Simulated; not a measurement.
**CdSe (P6_3mc): V_Cd, q = −2**

How does the lattice of CdSe (P6_3mc) respond to V_Cd at charge −2, and which states lie at the filling edge? The model is a cell of 72 host atoms with 1 Cd taken out.

Method: plane-wave PAW DFT, r2SCAN; relaxation and single points of a defect supercell at fixed charge in a uniform background.

## (1) Starting point

The cell holds 71 atoms: 35 Cd and 36 Se. Its edges and angles: a = 13.023 Å, b = 13.023 Å, c = 14.159 Å, α = 90.0°, β = 90.0°, γ = 120.0°. It derives from CdSe (space group P6_3mc). Nearest the centre at fractional (0.444, 0.556, 0.500): Se12 at 2.66 Å, Se43 at 2.66 Å, Se36 at 2.66 Å, Se38 at 2.66 Å, Cd14 at 4.34 Å, Cd45 at 4.34 Å, Cd37 at 4.34 Å, Cd10 at 4.34 Å. The cell carries charge −2.

The host's dielectric constants go in as inputs: (8.02, 8.02, 8.09) for the electrons alone, (11.43, 11.43, 12.09) with the ions, computed on the host (DFPT, PBEsol, on the r2SCAN cell), and a cell off the functional's own equilibrium shifts the ionic part.

The cell's shortest repeat is 13.0 Å.

## (2) Relaxation, r2SCAN

Random displacements of about 0.05 Å break the site symmetry at the start, so that the relaxation can reach a distorted minimum if there is one. Forces are taken at one point at (¼, ¼, ¼). The cell holds 2 electrons more than the neutral one, with a uniform background that keeps it neutral on the whole.

qm2.relax/input.yaml reads:

```yaml
crystal:
  lattice:
    - [13.02269577, 0.0, 0.0]
    - [-6.51134789, 11.27798537, 0.0]
    - [0.0, 0.0, 14.15932736]
  atoms:
    - { symbol: Cd, position: [0.11111111, 0.22222222, 2.861e-05] }
    - { symbol: Cd, position: [0.22222222, 0.11111111, 0.25002861] }
    - { symbol: Se, position: [0.11111111, 0.22222222, 0.18797139] }
    - { symbol: Se, position: [0.22222222, 0.11111111, 0.43797139] }
    - { symbol: Cd, position: [0.11111111, 0.22222222, 0.50002861] }
    - { symbol: Cd, position: [0.22222222, 0.11111111, 0.75002861] }
    - { symbol: Se, position: [0.11111111, 0.22222222, 0.68797139] }
    - { symbol: Se, position: [0.22222222, 0.11111111, 0.93797139] }
    - { symbol: Cd, position: [0.11111111, 0.55555556, 2.861e-05] }
    - { symbol: Cd, position: [0.22222222, 0.44444444, 0.25002861] }
    - { symbol: Se, position: [0.11111111, 0.55555556, 0.18797139] }
    - { symbol: Se, position: [0.22222222, 0.44444444, 0.43797139] }
    - { symbol: Cd, position: [0.11111111, 0.55555556, 0.50002861] }
    - { symbol: Cd, position: [0.22222222, 0.44444444, 0.75002861] }
    - { symbol: Se, position: [0.11111111, 0.55555556, 0.68797139] }
    - { symbol: Se, position: [0.22222222, 0.44444444, 0.93797139] }
    - { symbol: Cd, position: [0.11111111, 0.88888889, 2.861e-05] }
    - { symbol: Cd, position: [0.22222222, 0.77777778, 0.25002861] }
    - { symbol: Se, position: [0.11111111, 0.88888889, 0.18797139] }
    - { symbol: Se, position: [0.22222222, 0.77777778, 0.43797139] }
    - { symbol: Cd, position: [0.11111111, 0.88888889, 0.50002861] }
    - { symbol: Cd, position: [0.22222222, 0.77777778, 0.75002861] }
    - { symbol: Se, position: [0.11111111, 0.88888889, 0.68797139] }
    - { symbol: Se, position: [0.22222222, 0.77777778, 0.93797139] }
    - { symbol: Cd, position: [0.44444444, 0.22222222, 2.861e-05] }
    - { symbol: Cd, position: [0.55555556, 0.11111111, 0.25002861] }
    - { symbol: Se, position: [0.44444444, 0.22222222, 0.18797139] }
    - { symbol: Se, position: [0.55555556, 0.11111111, 0.43797139] }
    - { symbol: Cd, position: [0.44444444, 0.22222222, 0.50002861] }
    - { symbol: Cd, position: [0.55555556, 0.11111111, 0.75002861] }
    - { symbol: Se, position: [0.44444444, 0.22222222, 0.68797139] }
    - { symbol: Se, position: [0.55555556, 0.11111111, 0.93797139] }
    - { symbol: Cd, position: [0.44444444, 0.55555556, 2.861e-05] }
    - { symbol: Cd, position: [0.55555556, 0.44444444, 0.25002861] }
    - { symbol: Se, position: [0.44444444, 0.55555556, 0.18797139] }
    - { symbol: Se, position: [0.55555556, 0.44444444, 0.43797139] }
    - { symbol: Cd, position: [0.55555556, 0.44444444, 0.75002861] }
    - { symbol: Se, position: [0.44444444, 0.55555556, 0.68797139] }
    - { symbol: Se, position: [0.55555556, 0.44444444, 0.93797139] }
    - { symbol: Cd, position: [0.44444444, 0.88888889, 2.861e-05] }
    - { symbol: Cd, position: [0.55555556, 0.77777778, 0.25002861] }
    - { symbol: Se, position: [0.44444444, 0.88888889, 0.18797139] }
    - { symbol: Se, position: [0.55555556, 0.77777778, 0.43797139] }
    - { symbol: Cd, position: [0.44444444, 0.88888889, 0.50002861] }
    - { symbol: Cd, position: [0.55555556, 0.77777778, 0.75002861] }
    - { symbol: Se, position: [0.44444444, 0.88888889, 0.68797139] }
    - { symbol: Se, position: [0.55555556, 0.77777778, 0.93797139] }
    - { symbol: Cd, position: [0.77777778, 0.22222222, 2.861e-05] }
    - { symbol: Cd, position: [0.88888889, 0.11111111, 0.25002861] }
    - { symbol: Se, position: [0.77777778, 0.22222222, 0.18797139] }
    - { symbol: Se, position: [0.88888889, 0.11111111, 0.43797139] }
    - { symbol: Cd, position: [0.77777778, 0.22222222, 0.50002861] }
    - { symbol: Cd, position: [0.88888889, 0.11111111, 0.75002861] }
    - { symbol: Se, position: [0.77777778, 0.22222222, 0.68797139] }
    - { symbol: Se, position: [0.88888889, 0.11111111, 0.93797139] }
    - { symbol: Cd, position: [0.77777778, 0.55555556, 2.861e-05] }
    - { symbol: Cd, position: [0.88888889, 0.44444444, 0.25002861] }
    - { symbol: Se, position: [0.77777778, 0.55555556, 0.18797139] }
    - { symbol: Se, position: [0.88888889, 0.44444444, 0.43797139] }
    - { symbol: Cd, position: [0.77777778, 0.55555556, 0.50002861] }
    - { symbol: Cd, position: [0.88888889, 0.44444444, 0.75002861] }
    - { symbol: Se, position: [0.77777778, 0.55555556, 0.68797139] }
    - { symbol: Se, position: [0.88888889, 0.44444444, 0.93797139] }
    - { symbol: Cd, position: [0.77777778, 0.88888889, 2.861e-05] }
    - { symbol: Cd, position: [0.88888889, 0.77777778, 0.25002861] }
    - { symbol: Se, position: [0.77777778, 0.88888889, 0.18797139] }
    - { symbol: Se, position: [0.88888889, 0.77777778, 0.43797139] }
    - { symbol: Cd, position: [0.77777778, 0.88888889, 0.50002861] }
    - { symbol: Cd, position: [0.88888889, 0.77777778, 0.75002861] }
    - { symbol: Se, position: [0.77777778, 0.88888889, 0.68797139] }
    - { symbol: Se, position: [0.88888889, 0.77777778, 0.93797139] }
  host:
    repeats: [3, 3, 2]
    atoms:
      - { symbol: Cd, position: [0.33333333, 0.66666667, 5.722e-05] }
      - { symbol: Cd, position: [0.66666667, 0.33333333, 0.50005722] }
      - { symbol: Se, position: [0.33333333, 0.66666667, 0.37594278] }
      - { symbol: Se, position: [0.66666667, 0.33333333, 0.87594278] }
total_charge: -2
basis:
  ecutwfc: 500
  xc_grid: 2
hamiltonian:
  xc: r2scan
  pseudopotentials: { kind: paw, paw: { folder: soft_1 } }
kpoints:
  mp_grid: { grid: [1, 1, 1], shift: [0.25, 0.25, 0.25] }
scf:
  occupations: { method: fixed }
  max_iter: 100
output:
  forces: true
  charged_corrections:
    epsilon: [8.02, 8.02, 8.09]
    static_epsilon: [11.43, 11.43, 12.09]
    defect_position: [0.444444, 0.555556, 0.500029]
relax:
  f_tol: 0.02
  max_steps: 80
  random_displacement: { amplitude: 0.05, seed: 158 }
checkpoint:
  write: "../qm2.relax.run"
  compress: false
  write_wavefunctions: true
  write_every: 100000
```

Run with:

```bash
$ dft run input.yaml --threads 6 --pin off --max-ram 37683MiB --backend cuda --events-out ev --progress --plain --runs-dir out
```

Numbers of over 12 decimals in the logs are rounded to 6 here.

The program printed:

```text
[... repeated set-up lines and file paths are left out, and long positions are rounded to six places ...]
Engine: dft, x86_64-unknown-linux-gnu
Pseudopotentials: kind: paw
Pseudopotential: Cd, paw, valence charge 20, recommended cutoff 500 eV (meta_gga), soft_1/Cd.paw
Pseudopotential: Se, paw, valence charge 16, recommended cutoff 500 eV (meta_gga), soft_1/Se.paw
Functional definition: r2SCAN
  parameter k0 = 0.174
  parameter k1 = 0.065
  parameter a1 = 4.9479
  exchange = r2scan_x(k0 = k0, k1 = k1, a1 = a1)
  correlation = r2scan_c
device memory: the entry about to start is reckoned to put 10.9 GiB on a device that reports 54.3 GiB free
GPU FFT provider: cuFFT
GPU libraries: cuBLAS 13.8.2, cuFFT 12.4.0, cuSOLVER 12.3.4
Crystal: 71 atoms, lattice volume = 2079.577 Å³
Basis set: ecut = 500 eV, 52785 PW (Γ), exchange–correlation on 192×192×216 points (8 copies of the dense FFT grid, shifted against one another)
Bands: 767, of which v1, the nominal top of the filled ones, is band 639 counted from 1 (638 counted from 0)
Symmetry: 1 space group operations
k-points: 1
Non-local potential: Cd, projectors of the file, l = 0: 3, l = 1: 2, l = 2: 2, l = 3: 1
Non-local potential: Se, projectors of the file, l = 0: 2, l = 1: 2, l = 2: 3, l = 3: 1
PAW form: soft (Blöchl's): semilocal exchange-correlation on the pseudo side does not see the compensation charge
PAW frozen core: Cd, regenerated for the run's functional (the file was generated under x = pbe(κ = 0.804, μ = 0.219515), c = pbe(β = 0.066725))
PAW frozen core: Se, regenerated for the run's functional (the file was generated under x = pbe(κ = 0.804, μ = 0.219515), c = pbe(β = 0.066725))
PAW one-centre angular grid: Cd, 590 points (default); XC on 160 Gauss nodes
PAW one-centre angular grid: Se, 590 points (default); XC on 160 Gauss nodes
Initial density: superposition of atomic densities (chi_scale 0.1, normalization cell, long waves kept (reshape's long-wave potential 0.25 eV rms))
Initial wavefunctions: pseudopotential atomic-orbital guess
GPU buffer pool allocated for 995328 grid points (all kernels)
GPU transforms: local potential and band sums: pruned to the plane-wave sphere, on 96×96×108
Functional: x = r2scan, c = r2scan; τ floored in thin density (d = 2e-4 eV/Å³)
SCF iter   1: F=—  HF=-486652.258024 eV  |F-HF|=—  |Δ(HF+E_count)|=         —  Δρ=4.91e-2  dr2=4.51e1  dr2_τ=1.08e-1  ethr=3.10e-3  ⟨swp⟩=5.0  Hψ=2096  notcnv=0  defer=125
preconditioner: auto → Resta (q_TF=auto, 2.516 Å⁻¹)  ε∞=3.5  [insulator: Δε(μ)=1.668 eV  Ē_g=13.020 eV  n_scr=562 (ndim 8)  ℏωp=20.6 eV  f_vac=0.178  ε∞_Penn≈3.5]
SCF iter   2: F=—  HF=-486640.607031 eV  |F-HF|=—  |Δ(HF+E_count)|=    1.17e1  Δρ=2.09e-2  dr2=6.01e0  dr2_τ=4.21e-1  ethr=3.10e-3  ⟨swp⟩=2.0  Hψ=1139  notcnv=0  defer=125
SCF iter   3: F=—  HF=-486639.613980 eV  |F-HF|=—  |Δ(HF+E_count)|=   9.93e-1  Δρ=8.19e-3  dr2=9.02e-1  dr2_τ=8.54e-3  ethr=4.70e-4  ⟨swp⟩=2.0  Hψ=1132  notcnv=0  defer=125
SCF iter   4: F=—  HF=-486639.571089 eV  |F-HF|=—  |Δ(HF+E_count)|=   4.29e-2  Δρ=1.23e-3  dr2=5.93e-2  dr2_τ=8.27e-4  ethr=7.06e-5  ⟨swp⟩=2.0  Hψ=1354  notcnv=0  defer=125
SCF iter   5: F=—  HF=-486639.580913 eV  |F-HF|=—  |Δ(HF+E_count)|=   9.82e-3  Δρ=5.73e-4  dr2=7.77e-3  dr2_τ=3.90e-4  ethr=4.64e-6  ⟨swp⟩=2.0  Hψ=1144  notcnv=0  defer=126
SCF iter   6: F=—  HF=-486639.599826 eV  |F-HF|=—  |Δ(HF+E_count)|=   1.89e-2  Δρ=1.97e-4  dr2=1.09e-3  dr2_τ=2.27e-5  ethr=6.08e-7  ⟨swp⟩=2.0  Hψ=1144  notcnv=0  defer=126
SCF iter   7: F=—  HF=-486639.600489 eV  |F-HF|=—  |Δ(HF+E_count)|=   6.63e-4  Δρ=4.43e-5  dr2=5.55e-5  dr2_τ=1.13e-6  ethr=8.53e-8  ⟨swp⟩=2.0  Hψ=962  notcnv=0  defer=126
SCF iter   8: F=—  HF=-486639.600512 eV  |F-HF|=—  |Δ(HF+E_count)|=   2.28e-5  Δρ=1.84e-5  dr2=1.27e-5  dr2_τ=3.67e-7  ethr=7.82e-10  ⟨swp⟩=4.0  Hψ=2548  notcnv=0
SCF iter   9: F=-486639.600511 eV  HF=-486639.600511 eV  |F-HF|=9.35e-8  |Δ(HF+E_count)|=   7.42e-7  Δρ=4.89e-6  dr2=7.37e-7  dr2_τ=2.42e-8  ethr=7.82e-10  ⟨swp⟩=4.0  Hψ=2373  notcnv=0
SCF 1 converged in 9 iterations: F = -486639.600511 eV  dr2 = 7.37e-7
  greatest PAW one-centre occupation: 1.002 electrons in one spin orbital (limit 2), on the Cd atom at site 28 (counted from 0), in its partial waves of l = 0
relax step   1: F+E_penalty+E_count = -486639.60051121 eV  Δ(F+E_penalty+E_count) = +0.000e0 eV  max|allowed force component| = 9.069e-1 eV/Å  Δτ_max = 0.0000 Å  (9 SCF iters, dr2 threshold 1.00e-5 eV, accepted)
[... the SCF cycles and remarks between the steps are left out from here to the last step ...]
relax step   2: F+E_penalty+E_count = -486640.53497415 eV  Δ(F+E_penalty+E_count) = -9.345e-1 eV  max|allowed force component| = 5.665e-1 eV/Å  Δτ_max = 0.1947 Å  (7 SCF iters, dr2 threshold 5.14e-5 eV, accepted)
relax step   3: F+E_penalty+E_count = -486640.73813369 eV  Δ(F+E_penalty+E_count) = -2.032e-1 eV  max|allowed force component| = 6.545e-2 eV/Å  Δτ_max = 0.1358 Å  (7 SCF iters, dr2 threshold 2.01e-5 eV, accepted)
relax step   4: F+E_penalty+E_count = -486640.74567470 eV  Δ(F+E_penalty+E_count) = -7.541e-3 eV  max|allowed force component| = 2.256e-2 eV/Å  Δτ_max = 0.0312 Å  (8 SCF iters, accepted)
SCF iter   1: F=—  HF=-486640.707084 eV  |F-HF|=—  |Δ(HF+E_count)|=         —  Δρ=3.33e-4  dr2=1.75e-3  dr2_τ=2.13e-2  ethr=1.49e-6  ⟨swp⟩=4.0  Hψ=1786  notcnv=0  defer=126
SCF iter   2: F=—  HF=-486640.718604 eV  |F-HF|=—  |Δ(HF+E_count)|=   1.15e-2  Δρ=1.39e-4  dr2=1.85e-4  dr2_τ=1.95e-5  ethr=1.37e-7  ⟨swp⟩=2.0  Hψ=1493  notcnv=0  defer=126
SCF iter   3: F=—  HF=-486640.746144 eV  |F-HF|=—  |Δ(HF+E_count)|=   2.75e-2  Δρ=5.32e-5  dr2=3.00e-5  dr2_τ=3.37e-6  ethr=1.44e-8  ⟨swp⟩=2.0  Hψ=1276  notcnv=0  defer=124
SCF iter   4: F=—  HF=-486640.746174 eV  |F-HF|=—  |Δ(HF+E_count)|=   2.97e-5  Δρ=1.92e-5  dr2=7.06e-6  dr2_τ=2.19e-7  ethr=2.35e-9  ⟨swp⟩=2.0  Hψ=1276  notcnv=0  defer=124
SCF iter   5: F=—  HF=-486640.746178 eV  |F-HF|=—  |Δ(HF+E_count)|=   4.23e-6  Δρ=6.51e-6  dr2=1.34e-6  dr2_τ=1.86e-8  ethr=5.52e-10  ⟨swp⟩=2.0  Hψ=1276  notcnv=0  defer=126
SCF iter   6: F=—  HF=-486640.746178 eV  |F-HF|=—  |Δ(HF+E_count)|=   1.84e-7  Δρ=3.45e-6  dr2=3.41e-7  dr2_τ=1.58e-9  ethr=1.05e-10  ⟨swp⟩=2.0  Hψ=1255  notcnv=0  defer=126
SCF iter   7: F=-486640.746178 eV  HF=-486640.746178 eV  |F-HF|=1.47e-8  |Δ(HF+E_count)|=   8.73e-9  Δρ=1.44e-6  dr2=5.08e-8  dr2_τ=4.18e-10  ethr=7.82e-12  ⟨swp⟩=4.0  Hψ=2016  notcnv=0
SCF 5 converged in 7 iterations: F = -486640.746178 eV  dr2 = 5.08e-8
relax step   5: F+E_penalty+E_count = -486640.74617813 eV  Δ(F+E_penalty+E_count) = -5.034e-4 eV  max|allowed force component| = 7.697e-3 eV/Å  Δτ_max = 0.0064 Å  (7 SCF iters, accepted)
NSCF: frozen V_eff on 1 k-points
the band table was solved once a step of the walk had ended and its energy, with any forces and stress, was formed, with the checks that follow a solve (3102 applications of the Hamiltonian). They found nothing against the state; [...]
iter 1 solved again at ethr=3.96e-12 eV; its pass at ethr=3.10e-3 eV (dr2=5.06e-8 eV) is discarded
SCF iter   1: F=—  HF=-486640.746178 eV  |F-HF|=—  |Δ(HF+E_count)|=         —  Δρ=1.44e-6  dr2=5.07e-8  dr2_τ=4.17e-10  ethr=3.96e-12  ⟨swp⟩=2.0  Hψ=2770  notcnv=0
SCF iter   2: F=-486640.746178 eV  HF=-486640.746178 eV  |F-HF|=6.40e-10  |Δ(HF+E_count)|=   5.41e-9  Δρ=8.27e-7  dr2=1.74e-8  dr2_τ=6.45e-10  ethr=3.96e-12  ⟨swp⟩=3.0  Hψ=1992  notcnv=0
SCF 6 converged in 2 iterations: F = -486640.746178 eV  dr2 = 1.74e-8
NSCF: frozen V_eff on 1 k-points
the band table was solved once a step of the walk had ended and its energy, with any forces and stress, was formed, with the checks that follow a solve (2360 applications of the Hamiltonian). They found nothing against the state; [...]
SCF converged after 2 iterations
Free energy (F): -486640.746178 eV
Harris-Foulkes:  -486640.746178 eV  (|F-HF|=6.40e-10)
Internal energy: -486640.746178 eV  (E = F + TS)
E sigma→0 (E₀):  -486640.746178 eV
Fermi energy:    6.451778 eV
--- Per-component energies (eV) ---
  E_band       = -33737.173381
  E_kinetic    = 19424.765571
  E_local      = -239092.797844  (includes V_loc(G=0)·N_el)
  E_nonlocal   = -8490.953561
  E_hartree    = 116161.032093
  E_xc         = -8118.779816
  E_vxc        = -11093.259698  (∫ρ·V_xc dr)
  E_paw        = -221377.787664  (= ΣΔE_a)
  E_vpaw       = -27503.054182  (= ΣTr[D̂ρ^β])
  E_aug_tail   = 0.000170  (compensation charges beyond the density's cutoff)
  E_vtau       = 696.062152  (kinetic-family band-sum trace: ∫τ·v_τ [+ j·A + Jᵃ·Aᵃ] dr)
  E_ewald      = -145062.927002
  E_core_change = -83.298126  (= ΣΔE_core)
  E_smearing   = -0.000000  (= −TS)
  E_closure    = -0.000000  (closes the sum)
  E_deformation_potential = -24.694215  (in the stress; not in F)
  Σ components = -486640.746178   (vs F -486640.746178, Δ=0.00e0)
--- Forces (eV/Å), atoms counted from 1 ---
  atom   1  Cd     0.00003642    -0.00081736    -0.00079924
  atom   2  Cd    -0.00263982    -0.00512395    -0.00049072
  [... 7 atoms left out ...]
  atom  10  Cd     0.00059811    -0.00064891    -0.00092010
  [... 1 atom left out ...]
  atom  12  Se    -0.00063771     0.00070112     0.00182713
  [... 1 atom left out ...]
  atom  14  Cd     0.00330551     0.00301094    -0.00111753
  [... 19 atoms left out ...]
  atom  34  Cd     0.00615655    -0.00183688    -0.00325014
  [... 1 atom left out ...]
  atom  36  Se    -0.00457470    -0.00401441     0.00352249
  atom  37  Cd     0.00132668    -0.00462621     0.00520412
  atom  38  Se    -0.00326053     0.00015412     0.00002050
  [... 2 atoms left out ...]
  atom  41  Cd     0.00210279     0.00275034    -0.00283658
  [... 1 atom left out ...]
  atom  43  Se    -0.00212800     0.00161467     0.00348702
  [... 1 atom left out ...]
  atom  45  Cd    -0.00178182    -0.00021170    -0.00090074
  [... 26 atoms left out ...]
  max |Σ_I F_I| component: 1.81e-2 eV/Å
--- Charged-cell corrections in eV (Makov–Payne, q = -2.000 e, ε = [11.430, 11.430, 12.090]) ---
  F (periodic)     = -486640.746178  (uncorrected; the corrections below are reported, never added to it)
  E_corr1          = +0.551102  (monopole, q²α_M/2ε̄L, of the cell on which ε is isotropic)
  F Makov-Payne    = -486640.195076  (F + E_corr1; no measured alignment; for a localised charge, not one spread in a band: unchecked)
  no potential alignment in this run, which stands beside a crystal: run the host's input off dft write-host-input, and read the two finished runs by dft place-levels (neither reads a slab, a wire or a sheet, whose cell leaves a vacuum)
--- Band table (eV) ---
  k-point 0: bands = ["-98.0959", "-98.0952", "-98.0644", "-98.0644", [... 759 left out ...] "14.7850", "14.8182", "14.8654", "14.9011"]
--- Relaxed structure (5 steps of the walk, 5 accepted, 0 SCFs on fresh bases) ---
  F+E_penalty+E_count = -486640.74617813 eV   max|allowed force component| = 7.697e-3 eV/Å
  atoms:
    - { symbol: Cd, position: [0.111785, 0.224091, 0.000817] }
    - { symbol: Cd, position: [0.223757, 0.111733, 0.252272] }
    [... 7 atoms left out ...]
    - { symbol: Cd, position: [0.225100, 0.445251, 0.260809] }
    [... 1 atom left out ...]
    - { symbol: Se, position: [0.243512, 0.456579, 0.443750] }
    [... 1 atom left out ...]
    - { symbol: Cd, position: [0.234599, 0.449851, 0.747118] }
    [... 19 atoms left out ...]
    - { symbol: Cd, position: [0.555897, 0.444257, 0.260364] }
    [... 1 atom left out ...]
    - { symbol: Se, position: [0.546986, 0.453173, 0.443217] }
    - { symbol: Cd, position: [0.550577, 0.449887, 0.746685] }
    - { symbol: Se, position: [0.445005, 0.555193, 0.673744] }
    [... 2 atoms left out ...]
    - { symbol: Cd, position: [0.554953, 0.775007, 0.260876] }
    [... 1 atom left out ...]
    - { symbol: Se, position: [0.543764, 0.756840, 0.443785] }
    [... 1 atom left out ...]
    - { symbol: Cd, position: [0.550419, 0.765561, 0.747134] }
    [... 26 atoms left out ...]
```

It took 23 s on 1 × NVIDIA H100 80GB HBM3 with 6 threads of AMD EPYC 7R13 (Zen 3), shared host; peak memory 4 GiB.

Relaxation path:

| step | energy less that of the first step (eV) | largest force component (eV/Å) |
| --- | --- | --- |
| 1 | 0.0000 | 0.9069 |
| 2 | -0.9345 | 0.5665 |
| 3 | -1.1376 | 0.0654 |
| 4 | -1.1452 | 0.0226 |
| 5 | -1.1457 | 0.0077 |

The atoms that moved most (Å, from the sites as typed, ahead of the random displacement, the mean shift of all atoms taken out):

| atom | dx | dy | dz | length |
| --- | --- | --- | --- | --- |
| Se12 | 0.194 | 0.137 | 0.082 | 0.251 |
| Se43 | -0.022 | -0.236 | 0.082 | 0.251 |
| Se36 | -0.173 | 0.099 | 0.074 | 0.213 |
| Se38 | 0.005 | -0.004 | -0.201 | 0.202 |
| Cd5 | -0.018 | 0.160 | -0.062 | 0.172 |
| Cd68 | -0.147 | -0.063 | -0.063 | 0.172 |
| Cd41 | 0.006 | -0.031 | 0.154 | 0.157 |
| Cd10 | 0.028 | 0.009 | 0.153 | 0.155 |

The largest force component ends at 0.0077 eV/Å, within the tolerance of 0.02 eV/Å. The energy fell by 1.15 eV, counted from the randomly displaced start.

The atoms nearest to the centre after the run:

| atom | distance (Å) |
| --- | --- |
| Se12 | 2.402 |
| Se43 | 2.406 |
| Se36 | 2.447 |
| Se38 | 2.460 |
| Cd41 | 4.194 |
| Cd10 | 4.194 |
| Cd5 | 4.211 |
| Cd68 | 4.216 |
| Cd34 | 4.222 |
| Cd14 | 4.224 |
| Cd45 | 4.225 |
| Cd13 | 4.230 |
| Cd37 | 4.231 |
| Cd44 | 4.233 |
| Cd29 | 4.235 |
| Cd60 | 4.236 |

[end of part 1 of 2]

[Logs are printed without paths, hosts, clocks, repeated set-up lines and the standing remarks that a program may print on its own settings, such as how far it seeks lower states.]

[Hosts, paths, dates, database ids (printed as entryN), source tags and the programs' standing remarks are cut or masked in the printed files.]

[A defect's name tells the site on which it was built; relaxed atoms can leave that site.]

[For some hosts the program warned that the k-mesh of the response run may be too coarse for force constants and the static dielectric constant; such warnings are not shown here.]
